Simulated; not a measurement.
**Bi_Ga (−1) in a 54-atom cell of GaN (F-43m)**

One charge state (−1) of a substitutional impurity in GaN (F-43m), run in a cell of 54 host atoms with 1 Ga taken out and 1 Bi put in.

Program: an electronic-structure code. Level of theory: plane-wave PAW DFT, r2SCAN; relaxation and single points of a defect supercell at fixed charge in a uniform background. Results are calculated unless marked as measured.

### 1. Starting point

The cell holds 54 atoms: 26 Ga, 27 N and 1 Bi. Its edges and angles: a = 9.542 Å, b = 9.542 Å, c = 9.542 Å, α = 60.0°, β = 60.0°, γ = 60.0°. It derives from GaN (space group F-43m). Nearest the centre at fractional (0.333, 0.667, 0.667): Bi35 at 0.00 Å, N30 at 1.95 Å, N18 at 1.95 Å, N34 at 1.95 Å, N36 at 1.95 Å, Ga33 at 3.18 Å, Ga17 at 3.18 Å, Ga29 at 3.18 Å. The cell carries charge −1.

Coordinates:

```xyz
54
Lattice="0.0000 6.7473 6.7473 6.7473 0.0000 6.7473 6.7473 6.7473 0.0000" Properties=species:S:1:pos:R:3 pbc="T T T"
Ga    0.0000    0.0000    0.0000
N     1.1245    1.1245    1.1245
Ga    2.2491    2.2491    0.0000
N     3.3736    3.3736    1.1245
Ga    4.4982    4.4982    0.0000
N     5.6227    5.6227    1.1245
Ga    2.2491    0.0000    2.2491
N     3.3736    1.1245    3.3736
Ga    4.4982    2.2491    2.2491
N     5.6227    3.3736    3.3736
Ga    6.7473    4.4982    2.2491
N     7.8718    5.6227    3.3736
Ga    4.4982    0.0000    4.4982
N     5.6227    1.1245    5.6227
Ga    6.7473    2.2491    4.4982
N     7.8718    3.3736    5.6227
Ga    8.9964    4.4982    4.4982
N    10.1209    5.6227    5.6227
Ga    0.0000    2.2491    2.2491
N     1.1245    3.3736    3.3736
Ga    2.2491    4.4982    2.2491
N     3.3736    5.6227    3.3736
Ga    4.4982    6.7473    2.2491
N     5.6227    7.8718    3.3736
Ga    2.2491    2.2491    4.4982
N     3.3736    3.3736    5.6227
Ga    4.4982    4.4982    4.4982
N     5.6227    5.6227    5.6227
Ga    6.7473    6.7473    4.4982
N     7.8718    7.8718    5.6227
Ga    4.4982    2.2491    6.7473
N     5.6227    3.3736    7.8718
Ga    6.7473    4.4982    6.7473
N     7.8718    5.6227    7.8718
Bi    8.9964    6.7473    6.7473
N    10.1209    7.8718    7.8718
Ga    0.0000    4.4982    4.4982
N     1.1245    5.6227    5.6227
Ga    2.2491    6.7473    4.4982
N     3.3736    7.8718    5.6227
Ga    4.4982    8.9964    4.4982
N     5.6227   10.1209    5.6227
Ga    2.2491    4.4982    6.7473
N     3.3736    5.6227    7.8718
Ga    4.4982    6.7473    6.7473
N     5.6227    7.8718    7.8718
Ga    6.7473    8.9964    6.7473
N     7.8718   10.1209    7.8718
Ga    4.4982    4.4982    8.9964
N     5.6227    5.6227   10.1209
Ga    6.7473    6.7473    8.9964
N     7.8718    7.8718   10.1209
Ga    8.9964    8.9964    8.9964
N    10.1209   10.1209   10.1209
```

Known beforehand: the electronic dielectric constant, 6.00, and the static one, 10.56, computed on the host (DFPT, PBEsol, on the r2SCAN cell), and a cell off the functional's own equilibrium shifts the ionic part.

The cell's shortest repeat is 9.5 Å.

Spin is on, and the cell's moment is fixed at 1 μB.

### 2. Relaxation, r2SCAN

Each atom starts 0.05 Å or so off its site in a random direction: a symmetric start keeps its symmetry, and would miss off-centre moves and Jahn–Teller distortions. Forces are taken on a 2×2×2 shifted mesh. The cell holds 1 electron more than the neutral one, with a uniform background that keeps it neutral on the whole. The electron count is odd, so at least one spin is unpaired; this run locks the moment at 1 μB.

The input, qm1_M1.relax/input.yaml:

```yaml
crystal:
  lattice:
    - [0.0, 6.74729083, 6.74729083]
    - [6.74729083, 0.0, 6.74729083]
    - [6.74729083, 6.74729083, 0.0]
  atoms:
    - { symbol: Ga, position: [0.0, 0.0, 0.0] }
    - { symbol: "N", position: [0.08333333, 0.08333333, 0.08333333] }
    - { symbol: Ga, position: [0.0, 0.0, 0.33333333] }
    - { symbol: "N", position: [0.08333333, 0.08333333, 0.41666667] }
    - { symbol: Ga, position: [0.0, 0.0, 0.66666667] }
    - { symbol: "N", position: [0.08333333, 0.08333333, 0.75] }
    - { symbol: Ga, position: [0.0, 0.33333333, 0.0] }
    - { symbol: "N", position: [0.08333333, 0.41666667, 0.08333333] }
    - { symbol: Ga, position: [0.0, 0.33333333, 0.33333333] }
    - { symbol: "N", position: [0.08333333, 0.41666667, 0.41666667] }
    - { symbol: Ga, position: [0.0, 0.33333333, 0.66666667] }
    - { symbol: "N", position: [0.08333333, 0.41666667, 0.75] }
    - { symbol: Ga, position: [0.0, 0.66666667, 0.0] }
    - { symbol: "N", position: [0.08333333, 0.75, 0.08333333] }
    - { symbol: Ga, position: [0.0, 0.66666667, 0.33333333] }
    - { symbol: "N", position: [0.08333333, 0.75, 0.41666667] }
    - { symbol: Ga, position: [0.0, 0.66666667, 0.66666667] }
    - { symbol: "N", position: [0.08333333, 0.75, 0.75] }
    - { symbol: Ga, position: [0.33333333, 0.0, 0.0] }
    - { symbol: "N", position: [0.41666667, 0.08333333, 0.08333333] }
    - { symbol: Ga, position: [0.33333333, 0.0, 0.33333333] }
    - { symbol: "N", position: [0.41666667, 0.08333333, 0.41666667] }
    - { symbol: Ga, position: [0.33333333, 0.0, 0.66666667] }
    - { symbol: "N", position: [0.41666667, 0.08333333, 0.75] }
    - { symbol: Ga, position: [0.33333333, 0.33333333, 0.0] }
    - { symbol: "N", position: [0.41666667, 0.41666667, 0.08333333] }
    - { symbol: Ga, position: [0.33333333, 0.33333333, 0.33333333] }
    - { symbol: "N", position: [0.41666667, 0.41666667, 0.41666667] }
    - { symbol: Ga, position: [0.33333333, 0.33333333, 0.66666667] }
    - { symbol: "N", position: [0.41666667, 0.41666667, 0.75] }
    - { symbol: Ga, position: [0.33333333, 0.66666667, 0.0] }
    - { symbol: "N", position: [0.41666667, 0.75, 0.08333333] }
    - { symbol: Ga, position: [0.33333333, 0.66666667, 0.33333333] }
    - { symbol: "N", position: [0.41666667, 0.75, 0.41666667] }
    - { symbol: Bi, position: [0.33333333, 0.66666667, 0.66666667] }
    - { symbol: "N", position: [0.41666667, 0.75, 0.75] }
    - { symbol: Ga, position: [0.66666667, 0.0, 0.0] }
    - { symbol: "N", position: [0.75, 0.08333333, 0.08333333] }
    - { symbol: Ga, position: [0.66666667, 0.0, 0.33333333] }
    - { symbol: "N", position: [0.75, 0.08333333, 0.41666667] }
    - { symbol: Ga, position: [0.66666667, 0.0, 0.66666667] }
    - { symbol: "N", position: [0.75, 0.08333333, 0.75] }
    - { symbol: Ga, position: [0.66666667, 0.33333333, 0.0] }
    - { symbol: "N", position: [0.75, 0.41666667, 0.08333333] }
    - { symbol: Ga, position: [0.66666667, 0.33333333, 0.33333333] }
    - { symbol: "N", position: [0.75, 0.41666667, 0.41666667] }
    - { symbol: Ga, position: [0.66666667, 0.33333333, 0.66666667] }
    - { symbol: "N", position: [0.75, 0.41666667, 0.75] }
    - { symbol: Ga, position: [0.66666667, 0.66666667, 0.0] }
    - { symbol: "N", position: [0.75, 0.75, 0.08333333] }
    - { symbol: Ga, position: [0.66666667, 0.66666667, 0.33333333] }
    - { symbol: "N", position: [0.75, 0.75, 0.41666667] }
    - { symbol: Ga, position: [0.66666667, 0.66666667, 0.66666667] }
    - { symbol: "N", position: [0.75, 0.75, 0.75] }
  host:
    repeats: [3, 3, 3]
    atoms:
      - { symbol: Ga, position: [0.0, 0.0, 0.0] }
      - { symbol: "N", position: [0.25, 0.25, 0.25] }
total_charge: -1
basis:
  ecutwfc: 500
  xc_grid: 2
hamiltonian:
  xc: r2scan
  pseudopotentials: { kind: paw, paw: { folder: soft_1 } }
kpoints:
  mp_grid: { grid: [2, 2, 2], shift: [0.5, 0.5, 0.5] }
magnetization:
  spin_polarized: true
  initial_magnetization: 1
  spin_locking: { lock_magnetization: hard }
scf:
  occupations: { method: fixed }
  max_iter: 80
output:
  forces: true
  charged_corrections:
    epsilon: 6.0
    static_epsilon: 10.56
    defect_position: [0.333333, 0.666667, 0.666667]
relax:
  f_tol: 0.02
  max_steps: 80
  random_displacement: { amplitude: 0.05, seed: 9685 }
checkpoint:
  write: "../qm1_M1.relax.run"
  compress: false
  write_wavefunctions: true
  write_every: 100000
```

Started as:

```bash
$ dft run input.yaml --threads 4 --pin off --max-ram 7536MiB --backend cpu --events-out ev --progress --plain --runs-dir out
```

Numbers of over 12 decimals in the logs are rounded to 6 here.

Output:

```text
[... repeated set-up lines and file paths are left out, and long positions are rounded to six places ...]
Warning: This run holds its total moment fixed (magnetization.spin_locking.lock_magnetization: hard) and mixes its density by anderson or broyden (scf.mixing.algorithm, typed or taken by auto). [...]
Engine: dft, aarch64-unknown-linux-gnu
Pseudopotentials: kind: paw
Pseudopotential: Ga, paw, valence charge 13, recommended cutoff 500 eV (meta_gga), soft_1/Ga.paw
Pseudopotential: N, paw, valence charge 5, recommended cutoff 500 eV (meta_gga), soft_1/N.paw
Pseudopotential: Bi, paw, valence charge 15, recommended cutoff 500 eV (meta_gga), soft_1/Bi.paw
Functional definition: r2SCAN
  parameter k0 = 0.174
  parameter k1 = 0.065
  parameter a1 = 4.9479
  exchange = r2scan_x(k0 = k0, k1 = k1, a1 = a1)
  correlation = r2scan_c
Crystal: 54 atoms, lattice volume = 614.353 Å³
Basis set: ecut = 500 eV, 15593 PW (Γ), exchange–correlation on 144×144×144 points (8 copies of the dense FFT grid, shifted against one another)
Bands: 299, of which v1, the nominal top of the filled ones, is band 245 counted from 1 (244 counted from 0)
Symmetry: 1 space group operations
k-points: 4 of 8 (time reversal used)
Non-local potential: Ga, projectors of the file, l = 0: 2, l = 1: 2, l = 2: 3, l = 3: 1
Non-local potential: N, projectors of the file, l = 0: 2, l = 1: 2, l = 2: 1
Non-local potential: Bi, projectors of the file, l = 0: 2, l = 1: 2, l = 2: 2, l = 3: 1
PAW form: soft (Blöchl's): semilocal exchange-correlation on the pseudo side does not see the compensation charge
PAW frozen core: Ga, regenerated for the run's functional (the file was generated under x = pbe(κ = 0.804, μ = 0.219515), c = pbe(β = 0.066725))
PAW frozen core: N, regenerated for the run's functional (the file was generated under x = pbe(κ = 0.804, μ = 0.219515), c = pbe(β = 0.066725))
PAW frozen core: Bi, regenerated for the run's functional (the file was generated under x = pbe(κ = 0.804, μ = 0.219515), c = pbe(β = 0.066725))
PAW one-centre angular grid: Ga, 590 points (default); XC on 160 Gauss nodes
PAW one-centre angular grid: N, 302 points (default); XC on 160 Gauss nodes
PAW one-centre angular grid: Bi, 590 points (default); XC on 160 Gauss nodes
Initial density: superposition of atomic densities (chi_scale 0.1, normalization cell, long waves kept (reshape's long-wave potential 0.05 eV rms))
Starting moments: Σ|m| = 1 μB on 54 of 54 sites
Initial wavefunctions: pseudopotential atomic-orbital guess
Functional: x = r2scan, c = r2scan; τ floored in thin density (d = 2e-4 eV/Å³)
SCF iter   1: F=—  HF=-121373.877507 eV  |F-HF|=—  |Δ(HF+E_count)|=         —  Δρ=5.62e-2 (↑5.44e-2 ↓5.62e-2)  dr2=6.75e1  dr2_τ=2.07e0  dr2_m=3.11e-2  M=1.000 μB ∫|m|=1.026 μB  β_m=1.20  ethr=3.10e-3  ⟨swp⟩=5.0  Hψ=8232  notcnv=0  defer=402
preconditioner: auto → Resta (q_TF=auto, 2.626 Å⁻¹)  ε∞=4.4  [insulator: Δε(μ)=0.472 eV  Ē_g=17.865 eV  n_scr=168 (ndim 8)  ℏωp=33.1 eV  f_vac=0.000  ε∞_Penn≈4.4]
spin=Collinear: Resta preconditioning applied to the charge; magnetization (m = ρ↑ − ρ↓) channel mixes plain (no charge-response kernel on spin).
SCF iter   2: F=—  HF=-121363.154074 eV  |F-HF|=—  |Δ(HF+E_count)|=    1.07e1  Δρ=3.50e-2 (↑3.50e-2 ↓3.45e-2)  dr2=2.33e1  dr2_τ=1.02e-1  dr2_m=1.19e-3  M=1.000 μB ∫|m|=1.077 μB  β_m=1.20  ethr=3.10e-3  ⟨swp⟩=2.0  Hψ=4200  notcnv=0  defer=401  κ⁻¹=1.0e0(r=1)
SCF iter   3: F=—  HF=-121361.425225 eV  |F-HF|=—  |Δ(HF+E_count)|=    1.73e0  Δρ=1.67e-2 (↑1.67e-2 ↓1.67e-2)  dr2=3.49e0  dr2_τ=2.33e-2  dr2_m=5.42e-3  M=1.000 μB ∫|m|=1.044 μB  β_m=1.20  ethr=3.10e-3  ⟨swp⟩=2.1  Hψ=4586  notcnv=0  defer=413  κ⁻¹=7.3e-2(r=2)
SCF iter   4: F=—  HF=-121361.573986 eV  |F-HF|=—  |Δ(HF+E_count)|=   1.49e-1  Δρ=9.87e-3 (↑9.87e-3 ↓9.78e-3)  dr2=1.22e0  dr2_τ=1.18e-2  dr2_m=3.10e-4  M=1.000 μB ∫|m|=1.029 μB  β_m=1.20  ethr=7.15e-4  ⟨swp⟩=2.0  Hψ=2547  notcnv=0  defer=419  κ⁻¹=9.9e-3(r=3)
SCF iter   5: F=—  HF=-121361.523292 eV  |F-HF|=—  |Δ(HF+E_count)|=   5.07e-2  Δρ=1.95e-3 (↑1.92e-3 ↓1.95e-3)  dr2=4.95e-2  dr2_τ=6.64e-4  dr2_m=1.33e-3  M=1.000 μB ∫|m|=1.033 μB  β_m=1.20  ethr=2.50e-4  ⟨swp⟩=2.9  Hψ=3648  notcnv=0  defer=419  κ⁻¹=3.0e-4(r=4)
SCF iter   6: F=—  HF=-121361.555107 eV  |F-HF|=—  |Δ(HF+E_count)|=   3.18e-2  Δρ=1.43e-3 (↑1.28e-3 ↓1.43e-3)  dr2=2.17e-2  dr2_τ=1.42e-4  dr2_m=1.77e-4  M=1.000 μB ∫|m|=1.025 μB  β_m=1.20  ethr=1.01e-5  ⟨swp⟩=2.6  Hψ=3940  notcnv=0  defer=420  κ⁻¹=1.6e-4(r=5)
SCF iter   7: F=—  HF=-121361.571774 eV  |F-HF|=—  |Δ(HF+E_count)|=   1.67e-2  Δρ=6.66e-4 (↑6.66e-4 ↓5.55e-4)  dr2=3.79e-3  dr2_τ=4.44e-5  dr2_m=1.91e-4  M=1.000 μB ∫|m|=1.028 μB  β_m=1.20  ethr=4.43e-6  ⟨swp⟩=2.0  Hψ=3930  notcnv=0  defer=420  κ⁻¹=8.4e-5(r=6)
SCF iter   8: F=—  HF=-121361.573653 eV  |F-HF|=—  |Δ(HF+E_count)|=   1.88e-3  Δρ=2.05e-4 (↑1.87e-4 ↓2.05e-4)  dr2=5.27e-4  dr2_τ=3.96e-6  dr2_m=1.29e-5  M=1.000 μB ∫|m|=1.027 μB  β_m=1.20  ethr=7.75e-7  ⟨swp⟩=2.0  Hψ=4324  notcnv=0  defer=420  κ⁻¹=1.5e-5(r=7)
SCF iter   9: F=—  HF=-121361.573716 eV  |F-HF|=—  |Δ(HF+E_count)|=   6.36e-5  Δρ=1.05e-4 (↑1.04e-4 ↓1.05e-4)  dr2=1.59e-4  dr2_τ=1.20e-6  dr2_m=1.27e-6  M=1.000 μB ∫|m|=1.026 μB  β_m=1.20  ethr=1.08e-7  ⟨swp⟩=2.0  Hψ=3954  notcnv=0  defer=420  κ⁻¹=2.9e-6(r=8)
[...]
relax step   6: F+E_penalty+E_count = -121366.31748276 eV  Δ(F+E_penalty+E_count) = -8.687e-4 eV  max|allowed force component| = 1.500e-2 eV/Å  Δτ_max = 0.0035 Å  (8 SCF iters, accepted)
NSCF: frozen V_eff on 4 k-points
the band table was solved once a step of the walk had ended and its energy, with any forces and stress, was formed, with the checks that follow a solve (9349 applications of the Hamiltonian). They found nothing against the state; [...]
iter 1 solved again at ethr=7.70e-12 eV; its pass at ethr=3.10e-3 eV (dr2=3.77e-8 eV) is discarded
SCF iter   1: F=—  HF=-121366.317483 eV  |F-HF|=—  |Δ(HF+E_count)|=         —  Δρ=1.35e-6 (↑1.35e-6 ↓1.30e-6)  dr2=3.77e-8  dr2_τ=2.02e-10  dr2_m=1.01e-10  M=1.000 μB ∫|m|=1.036 μB  β_m=1.20  ethr=7.70e-12  ⟨swp⟩=1.1  Hψ=6641  notcnv=0
SCF iter   2: F=-121366.317483 eV  HF=-121366.317483 eV  |F-HF|=3.65e-8  |Δ(HF+E_count)|=   3.80e-8  Δρ=1.04e-6 (↑1.02e-6 ↓1.04e-6)  dr2=2.25e-8  dr2_τ=1.07e-10  dr2_m=5.55e-12  M=1.000 μB ∫|m|=1.036 μB  ethr=7.70e-12  ⟨swp⟩=2.0  Hψ=4380  notcnv=0
SCF 7 converged in 2 iterations: F = -121366.317483 eV  dr2 = 2.25e-8
NSCF: frozen V_eff on 4 k-points
the band table was solved once a step of the walk had ended and its energy, with any forces and stress, was formed, with the checks that follow a solve (7085 applications of the Hamiltonian). They found nothing against the state; [...]
SCF converged after 2 iterations
Stability not checked: this state was not tested for a lower state beside it, because the mixer in use, unlike msr1, does not test its closes by its own steps (another_mixer; see scf.mixing.algorithm and scf.lower_state_search)
Magnetization: 1.0000 μB (245.0000 up, 244.0000 down)
Absolute magnetization: 1.0253 μB (∫|ρ↑−ρ↓|, with the PAW one-centre terms)
Spin contamination: 0.0011 ħ² per cell (⟨S²⟩ above its minimum at these occupations)
Per-site moments (μB) at R_I (Å): [(0.00298788, 0.803363), (0.011918, 0.803470), (0.00272549, 0.803803), [... 51 left out ...]
Free energy (F): -121366.317483 eV
Harris-Foulkes:  -121366.317483 eV  (|F-HF|=3.65e-8)
Internal energy: -121366.317483 eV  (E = F + TS)
E sigma→0 (E₀):  -121366.317483 eV
Fermi energy:    13.087106 (↑ 13.329670, ↓ 11.750019) eV
--- Per-component energies (eV) ---
  E_band       = -300.144421
  E_kinetic    = 6676.833408
  E_local      = -37763.636220  (includes V_loc(G=0)·N_el)
  E_nonlocal   = -930.078263
  E_hartree    = 23736.409359
  E_xc         = -3233.530117
  E_vxc        = -3896.140739  (∫ρ·V_xc dr)
  E_paw        = -66492.712103  (= ΣΔE_a)
  E_vpaw       = -12074.193137  (= ΣTr[D̂ρ^β])
  E_aug_tail   = 0.000584  (compensation charges beyond the density's cutoff)
  E_vtau       = 214.251775  (kinetic-family band-sum trace: ∫τ·v_τ [+ j·A + Jᵃ·Aᵃ] dr)
  E_ewald      = -43342.701545
  E_core_change = -16.902587  (= ΣΔE_core)
  E_smearing   = -0.000000  (= −TS)
  E_closure    = 0.000000  (closes the sum)
  E_deformation_potential = -18.432929  (in the stress; not in F)
  Σ components = -121366.317483   (vs F -121366.317483, Δ=0.00e0)
--- Forces (eV/Å), atoms counted from 1 ---
  atom   1  Ga    -0.00235649    -0.00269088     0.00037018
  atom   2  N      0.00251487     0.00218407    -0.00293207
  [... 14 atoms left out ...]
  atom  17  Ga     0.00377943     0.00042082    -0.00078973
  atom  18  N     -0.00855525    -0.00003570     0.00489986
  [... 6 atoms left out ...]
  atom  25  Ga     0.00380409    -0.00974395    -0.00009949
  [... 3 atoms left out ...]
  atom  29  Ga     0.00149997     0.00131001     0.00369112
  atom  30  N     -0.00283122    -0.00472358     0.00066856
  [... 2 atoms left out ...]
  atom  33  Ga    -0.00268117    -0.00123573     0.00305848
  atom  34  N      0.01038929     0.00933072    -0.01418983
  atom  35  Bi     0.00073926    -0.00374740    -0.00674291
  atom  36  N     -0.00617976    -0.00648235    -0.00440282
  [... 10 atoms left out ...]
  atom  47  Ga     0.00323183    -0.00561264     0.00069286
  [... 7 atoms left out ...]
  max |Σ_I F_I| component: 2.87e-3 eV/Å
--- Charged-cell corrections in eV (Makov–Payne, q = -1.000 e, ε = 10.560) ---
  F (periodic)     = -121366.317483  (uncorrected; the corrections below are reported, never added to it)
  E_corr1          = +0.231646  (monopole, q²α_M/2εL)
  F Makov-Payne    = -121366.085837  (F + E_corr1; no measured alignment; for a localised charge, not one spread in a band: unchecked)
  no potential alignment in this run, which stands beside a crystal: run the host's input off dft write-host-input, and read the two finished runs by dft place-levels (neither reads a slab, a wire or a sheet, whose cell leaves a vacuum)
--- Band table (eV; the first three rows and the last of 8) ---
  k-point 0 ↑: bands = ["-12.3143", "-12.3090", "-12.3085", "-12.2181", [... 291 left out ...] "19.5049", "19.6917", "19.6967", "19.8920"]
  k-point 1 ↑: bands = ["-12.3143", "-12.3090", "-12.3085", "-12.2181", [... 291 left out ...] "19.1813", "19.4737", "19.5476", "19.7230"]
  [... further k-points left out ...]
--- Relaxed structure (6 steps of the walk, 6 accepted, 0 SCFs on fresh bases) ---
  F+E_penalty+E_count = -121366.31748276 eV   max|allowed force component| = 1.500e-2 eV/Å
  atoms:
    - { symbol: Ga, position: [1.4403387341524038e-5, -1.9334682473745216e-5, -9.98804084034612e-5] }
    - { symbol: N, position: [0.084318, 0.082889, 0.082691] }
    [... 14 atoms left out ...]
    - { symbol: Ga, position: [-0.004425, 0.666326, 0.666227] }
    - { symbol: N, position: [0.045325, 0.761780, 0.761968] }
    [... 6 atoms left out ...]
    - { symbol: Ga, position: [0.333385, 0.329112, 0.003571] }
    [... 3 atoms left out ...]
    - { symbol: Ga, position: [0.333292, 0.328600, 0.666253] }
    - { symbol: N, position: [0.428706, 0.378585, 0.761865] }
    [... 2 atoms left out ...]
    - { symbol: Ga, position: [0.333366, 0.666380, 0.328104] }
    - { symbol: N, position: [0.429398, 0.762389, 0.376659] }
    - { symbol: Bi, position: [0.336082, 0.669271, 0.667309] }
    - { symbol: N, position: [0.432175, 0.765143, 0.765258] }
    [... 10 atoms left out ...]
    - { symbol: Ga, position: [0.670590, 0.329170, 0.666249] }
    [... 7 atoms left out ...]
```

Elapsed: 12 min, on 4 threads of Arm Neoverse V2, shared host; peak memory 6.2 GiB.

Step by step:

```csv
step,energy less that of the first step (eV),largest force component (eV/Å)
1,0.0000,4.7339
2,-3.7964,1.6079
3,-4.6858,0.3918
4,-4.6973,0.5082
5,-4.7427,0.0453
6,-4.7435,0.0150
```

The atoms that moved most (Å, from the sites as typed, ahead of the random displacement, the mean shift of all atoms taken out):

```csv
atom,dx,dy,dz,length
N36,0.208,0.208,0.205,0.358
N34,-0.184,-0.184,0.168,0.310
N18,0.163,-0.175,-0.178,0.298
N30,-0.174,0.162,-0.177,0.297
Ga31,0.036,0.036,0.002,0.051
Ga53,0.003,0.036,0.035,0.050
Ga23,0.036,0.003,0.035,0.050
Ga33,-0.035,-0.035,-0.003,0.049
```

The largest force component ends at 0.0150 eV/Å, within the tolerance of 0.02 eV/Å. The energy fell by 4.74 eV, counted from the randomly displaced start.

Neighbours of Bi35 at the end:

```csv
atom,distance (Å)
N36,2.259
N34,2.265
N30,2.265
N18,2.266
Ga23,3.189
Ga53,3.190
Ga31,3.198
Ga21,3.212
Ga51,3.213
Ga5,3.218
Ga47,3.219
Ga13,3.227
Ga25,3.228
Ga33,3.264
Ga17,3.268
Ga29,3.269
```

(Part 1 of 2 ends here.)

[Logs are printed without paths, hosts, clocks, repeated set-up lines and the standing remarks that a program may print on its own settings, such as how far it seeks lower states.]

[Hosts, paths, dates, database ids (printed as entryN), source tags and the programs' standing remarks are cut or masked in the printed files.]

[A defect's name tells the site on which it was built; relaxed atoms can leave that site.]

[For some hosts the program warned that the k-mesh of the response run may be too coarse for force constants and the static dielectric constant; such warnings are not shown here.]
